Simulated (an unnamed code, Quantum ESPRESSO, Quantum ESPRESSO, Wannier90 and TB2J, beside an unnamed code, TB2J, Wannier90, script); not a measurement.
## BeCo: exchange couplings from Wannier functions

How far can couplings from a Wannier model of BeCo be trusted?

Main program and level: Quantum ESPRESSO, Wannier90 and TB2J, beside the unnamed code; PBE, plane waves, collinear spins.

This account leaves out most program logs.

In doubt: couplings from runs with rigid moments are approximate, which bears on exchange couplings and what follows from them.

## (1) The structure

The structure is cubic, space group Pm-3m (No. 221). The conventional cell has a = 2.606 Å, b = 2.606 Å, c = 2.606 Å, α = 90.00°, β = 90.00°, γ = 90.00°. Nearest to Be lie 8 Co at 2.26 Å. Nearest to Co lie 8 Be at 2.26 Å. Farther neighbours are not listed.

The cell is taken from the Crystallography Open Database. 

## (2) Collinear state

Isotropic couplings come from the two spin channels of a collinear state, so this run has no spin–orbit coupling. It also sets the energy scale for the windows.

Starting order: parallel moments.

Input file scf.in:

```
&control
  calculation = 'scf', prefix = 'w', outdir = './tmp', pseudo_dir = './pseudo'
/
&system
  ibrav = 0, nat = 2, ntyp = 2
  ecutwfc = 82
  occupations = 'smearing', smearing = 'fd', degauss = 0.003675
  nbnd = 21
  nspin = 2
  starting_magnetization(2) = 0.176
/
&electrons
  conv_thr = 1e-09, mixing_beta = 0.4, mixing_mode = 'plain', electron_maxstep = 100
/
CELL_PARAMETERS angstrom
 2.60600000 0.00000000 0.00000000
 0.00000000 2.60600000 0.00000000
 0.00000000 0.00000000 2.60600000
ATOMIC_SPECIES
 Be 1.0 Be.upf
 Co 1.0 Co.upf
ATOMIC_POSITIONS crystal
 Be 0.00000000 0.00000000 0.00000000
 Co 0.50000000 0.50000000 0.50000000
K_POINTS automatic
 8 8 8 0 0 0
```

Started as:

```console
> OMP_NUM_THREADS=1 mpirun -n 2 pw.x -nk 2 -in scf.in > scf.out
```

This step gave:

```
Fermi energy           : 15.08 eV
magnetization          : 0.42 μB
absolute magnetization : 0.52 μB
```

Spin moment in the sphere by atom:

| atom | spin moment in the sphere (μB) |
| --- | --- |
| Be1 | -0.028 |
| Co2 | 0.467 |

The largest moment ends at 0.47 μB, far under the largest typed one.

## (3) States on the Wannier mesh

This interface needs every point of a uniform mesh, without symmetry, and many empty states for the outer window.

Input file nscf.in:

```
&control
  calculation = 'nscf', prefix = 'w', outdir = './tmp', pseudo_dir = './pseudo', verbosity = 'low'
/
&system
  ibrav = 0, nat = 2, ntyp = 2
  ecutwfc = 82
  occupations = 'smearing', smearing = 'fd', degauss = 0.003675
  nbnd = 33
  nspin = 2
  starting_magnetization(2) = 0.176
  nosym = .true., noinv = .true.
/
&electrons
  conv_thr = 1e-09, mixing_beta = 0.4, mixing_mode = 'plain', electron_maxstep = 100, diago_full_acc = .true.
/
CELL_PARAMETERS angstrom
 2.60600000 0.00000000 0.00000000
 0.00000000 2.60600000 0.00000000
 0.00000000 0.00000000 2.60600000
ATOMIC_SPECIES
 Be 1.0 Be.upf
 Co 1.0 Co.upf
ATOMIC_POSITIONS crystal
 Be 0.00000000 0.00000000 0.00000000
 Co 0.50000000 0.50000000 0.50000000
K_POINTS crystal
125
 0.0000000000 0.0000000000 0.0000000000 0.00800000
 0.0000000000 0.0000000000 0.2000000000 0.00800000
 0.0000000000 0.0000000000 0.4000000000 0.00800000
 ... (the rest of the uniform mesh)
```

Started as:

```console
> OMP_NUM_THREADS=1 mpirun -n 2 pw.x -nk 2 -in nscf.in > nscf.out
```

## (4) The interface to Wannier90, spin up

Overlaps and projections are written for Wannier90; the same call with spin_component = 'down' serves the other channel.

Input file pw2wan.in:

```
&inputpp
  outdir = './tmp', prefix = 'w', seedname = 'w_up'
  write_mmn = .true., write_amn = .true., spin_component = 'up'
/
```

Started as:

```console
> OMP_NUM_THREADS=1 mpirun -n 2 pw2wannier90.x -in pw2wan.in > pw2wannier90_up.out
```

## (5) Wannier90, spin up

Wannier90 first disentangles the subspace, then fixes the gauge.

Input file w_up.win:

```
num_wann = 13
num_bands = 28
exclude_bands = 1-5
dis_win_max = 67.31
dis_froz_max = 18.08
dis_num_iter = 200
dis_conv_tol = 1e-7
dis_mix_ratio = 0.8
num_iter = 100
conv_tol = 1e-6
conv_window = 4
num_print_cycles = 50
guiding_centres = true
write_hr = true
write_xyz = true
begin projections
f=0.000000,0.000000,0.000000:s;p
f=0.500000,0.500000,0.500000:s;p;d
end projections
begin unit_cell_cart
ang
 2.60600000 0.00000000 0.00000000
 0.00000000 2.60600000 0.00000000
 0.00000000 0.00000000 2.60600000
end unit_cell_cart
begin atoms_frac
Be 0.00000000 0.00000000 0.00000000
Co 0.50000000 0.50000000 0.50000000
end atoms_frac
mp_grid = 5 5 5
begin kpoints
 0.0000000000 0.0000000000 0.0000000000
 0.0000000000 0.0000000000 0.2000000000
 0.0000000000 0.0000000000 0.4000000000
 ... (the rest of the uniform mesh)
end kpoints
```

Started as:

```console
> OMP_NUM_THREADS=1 mpirun -n 2 wannier90.x w_up > wannier90_up.out
```

Hardware: 2 MPI ranks.

This step gave:

```
gauge-invariant spread : 6.681 Å²
diagonal spread        : 0.002063 Å²
off-diagonal spread    : 2.715 Å²
total spread           : 9.398 Å²
```

Interpolated by postw90 (geninterp) along a path through the zone, the model misses the run's bands near the Fermi energy by 30 meV r.m.s. (119 meV at most).

## (6) Wannier90, spin down

w_dn.win is the same file as w_up.win; the overlaps are those of the other spin channel.

Started as:

```console
> OMP_NUM_THREADS=1 mpirun -n 2 wannier90.x w_dn > wannier90_dn.out
```

Numbers from this step:

```
gauge-invariant spread : 6.717 Å²
diagonal spread        : 0.002503 Å²
off-diagonal spread    : 2.791 Å²
total spread           : 9.511 Å²
```

Interpolated by postw90 (geninterp) along a path through the zone, the model misses the run's bands near the Fermi energy by 21 meV r.m.s. (93 meV at most).

## (7) Couplings by TB2J, mesh 9×9×9

TB2J builds Green's functions from the two spin models and rotates the on-site exchange splitting of each magnetic atom.

Started as:

```console
> OMP_NUM_THREADS=1 wann2J.py --posfile POSCAR --efermi 15.0833 --kmesh 9 9 9 --elements Co --prefix_up w_up --prefix_down w_dn --emin -10.8 --nz 60 --rcut 8 --np 1 --output_path TB2J_results > tb2j.out
```

exchange.out, its first lines:

```text
==========================================================================================
Information:
Exchange parameters generated by TB2J 0.9.22
 Input from collinear Wannier90 data.
 Tight binding data from ./.
 Prefix of wannier function files:w_up and w_dn.
Warning: Please check if the noise level of Wannier function Hamiltonian to make sure it is much smaller than the exchange values.

Wannier90 WS interpolation: global ndegen Wigner-Seitz weights (scheme 1).

==========================================================================================
Cell (Angstrom):
2.60600000  0.00000000  0.00000000
0.00000000  2.60600000  0.00000000
0.00000000  0.00000000  2.60600000

==========================================================================================
Atoms:
(Note: charge and magmoms only count the wannier functions.)
Atom number        x             y             z       w_charge  w_magmom
Be1             0.00000000    0.00000000    0.00000000    1.6426   -0.0347
Co1             1.30300000    1.30300000    1.30300000    9.4031    0.4381
Total                                                    11.0457    0.4033

==========================================================================================
Orbitals used in decomposition:
The name of the orbitals for the decomposition:
Co1 : ['orb_1', 'orb_2', 'orb_3', 'orb_4', 'orb_5', 'orb_6', 'orb_7', 'orb_8', 'orb_9']

==========================================================================================
Exchange:
    i      j          R        J_iso(meV)          vector          distance(A)
----------------------------------------------------------------------------------------
   Co1   Co1   ( -1,   0,   0) 349.8513   (-2.606,  0.000,  0.000)  2.606
J_iso: 349.8513
Combined J tensor (meV) [J = Jiso*I + DMI_antisymmetric + Jani_symmetric]:
[[349.851   0.      0.   ]
 [  0.    349.851   0.   ]
 [  0.      0.    349.851]]
----------------------------------------------------------------------------------------
   Co1   Co1   (  0,  -1,   0) 171.0184   ( 0.000, -2.606,  0.000)  2.606
J_iso: 171.0184
Combined J tensor (meV) [J = Jiso*I + DMI_antisymmetric + Jani_symmetric]:
[[171.018   0.      0.   ]
 [  0.    171.018   0.   ]
 [  0.      0.    171.018]]
----------------------------------------------------------------------------------------
   Co1   Co1   (  0,   0,  -1) 322.8542   ( 0.000,  0.000, -2.606)  2.606
J_iso: 322.8542
Combined J tensor (meV) [J = Jiso*I + DMI_antisymmetric + Jani_symmetric]:
[[322.854   0.      0.   ]
 [  0.    322.854   0.   ]
 [  0.      0.    322.854]]
----------------------------------------------------------------------------------------
   Co1   Co1   (  0,   0,   1) 322.8542   ( 0.000,  0.000,  2.606)  2.606
J_iso: 322.8542
Combined J tensor (meV) [J = Jiso*I + DMI_antisymmetric + Jani_symmetric]:
[[322.854   0.      0.   ]
 [  0.    322.854   0.   ]
 [  0.      0.    322.854]]
```

## (8) The force theorem without a model

The same theorem can be summed over the plane-wave states with the whole exchange field, which needs no model and serves as the reference.

Input file input.yaml:

```yaml
crystal:
  lattice:
    - [2.606, 0.0, 0.0]
    - [0.0, 2.606, 0.0]
    - [0.0, 0.0, 2.606]
  atoms:
    - { symbol: Be, position: [0.0, 0.0, 0.0] }
    - { symbol: Co, position: [0.5, 0.5, 0.5], spin: 2.0 }
magnetization:
  spin_polarized: true
kpoints:
  mp_grid: { grid: [8, 8, 8] }
scf:
  occupations: { method: fermi_dirac, width: 0.1 }
  max_iter: 120
hamiltonian:
  xc: pbe
output:
  eigenstates:
    nscf_kmesh: { grid: [10, 10, 10] }
    top_band: c28
    exchange_couplings: { magnetic: [{ species: Co }], moments: rigid }
```

Started as:

```console
> dft run input.yaml --threads 2 --pin off --max-ram 5120MiB --backend cpu --events-out ev --progress --plain --runs-dir out
```

It took 4 s on 2 threads; peak memory 0.28 GiB.

Both sets by shell (meV; means, or a range where the pairs of a shell differ clearly):

| pair | distance (Å) | pairs | TB2J | without a model |
| --- | --- | --- | --- | --- |
| Co-Co | 2.606 | 6 | 171 to 350 | 1.28 |
| Co-Co | 3.685 | 12 | -12.7 to 9.50 | 0.138 |
| Co-Co | 4.514 | 8 | -12.9 to -2.21 | 0.112 |
| Co-Co | 5.212 | 6 | 0.0168 to 5.44 | -0.0175 |
| Co-Co | 5.827 | 24 | -16.0 to 1.38 | 0.0190 |
| Co-Co | 6.383 | 24 | -2.21 to 5.81 | -0.0131 |
| Co-Co | 7.371 | 12 | 0.247 to 2.62 | -0.0156 |

## (9) Outcome

| Item | Value |
| --- | --- |
| J of Co-Co at 2.606 Å, TB2J (E = −Σ J e·e, ordered pairs) | 171 to 350 meV |
| J of Co-Co at 2.606 Å, without a model | 1.28 meV |
| r.m.s. difference over the listed pairs | 22418 % of the reference |

In words: For the strongest shell of the reference, Co-Co at 2.606 Å, TB2J gives 171 to 350 meV and the sum without a model 1.28 meV; over all listed pairs the two differ by 22418 % of the reference (r.m.s.). Bonds that the symmetry of this state makes equal differ in TB2J by up to 51 % of its largest coupling, so the Wannier model or TB2J's handling of it breaks the symmetry, and the couplings can't be used. TB2J takes the on-site part of the exchange splitting and leaves out spin-dependent hoppings, so its couplings hang on the Wannier functions; known faults of TB2J with misplaced Wannier centres can add to a miss. The reference is free of that choice, but its convergence in the mesh wasn't tested. Potentials (norm-conserving and PAW), meshes and smearings (0.05 and 0.1 eV) differ too, and the largest site moments are 0.47 and 0.42 μB. Both rotate rigid moments at a frozen potential, which can miss size and sign. The typed state was kept; it was not shown to be the lowest, and a real sample may order otherwise.

[Logs and program files are shortened in this print: banners, set-up blocks, solver, clock and traceback lines can be left out without a mark of their own.]

[Logs are printed without paths, hosts, clocks, repeated set-up lines and the standing remarks that a program may print on its own settings, such as how far it seeks lower states.]

[Hosts, paths, dates, database ids (printed as entryN), source tags and the programs' standing remarks are cut or masked in the printed files.]

[Where a cell is said to come from a database of computed structures, the database is the Materials Project.]

[Lattice constants of own cells that a recipe calls measured were typed without a cited source.]

[This study's Quantum ESPRESSO runs used version 7.5.]
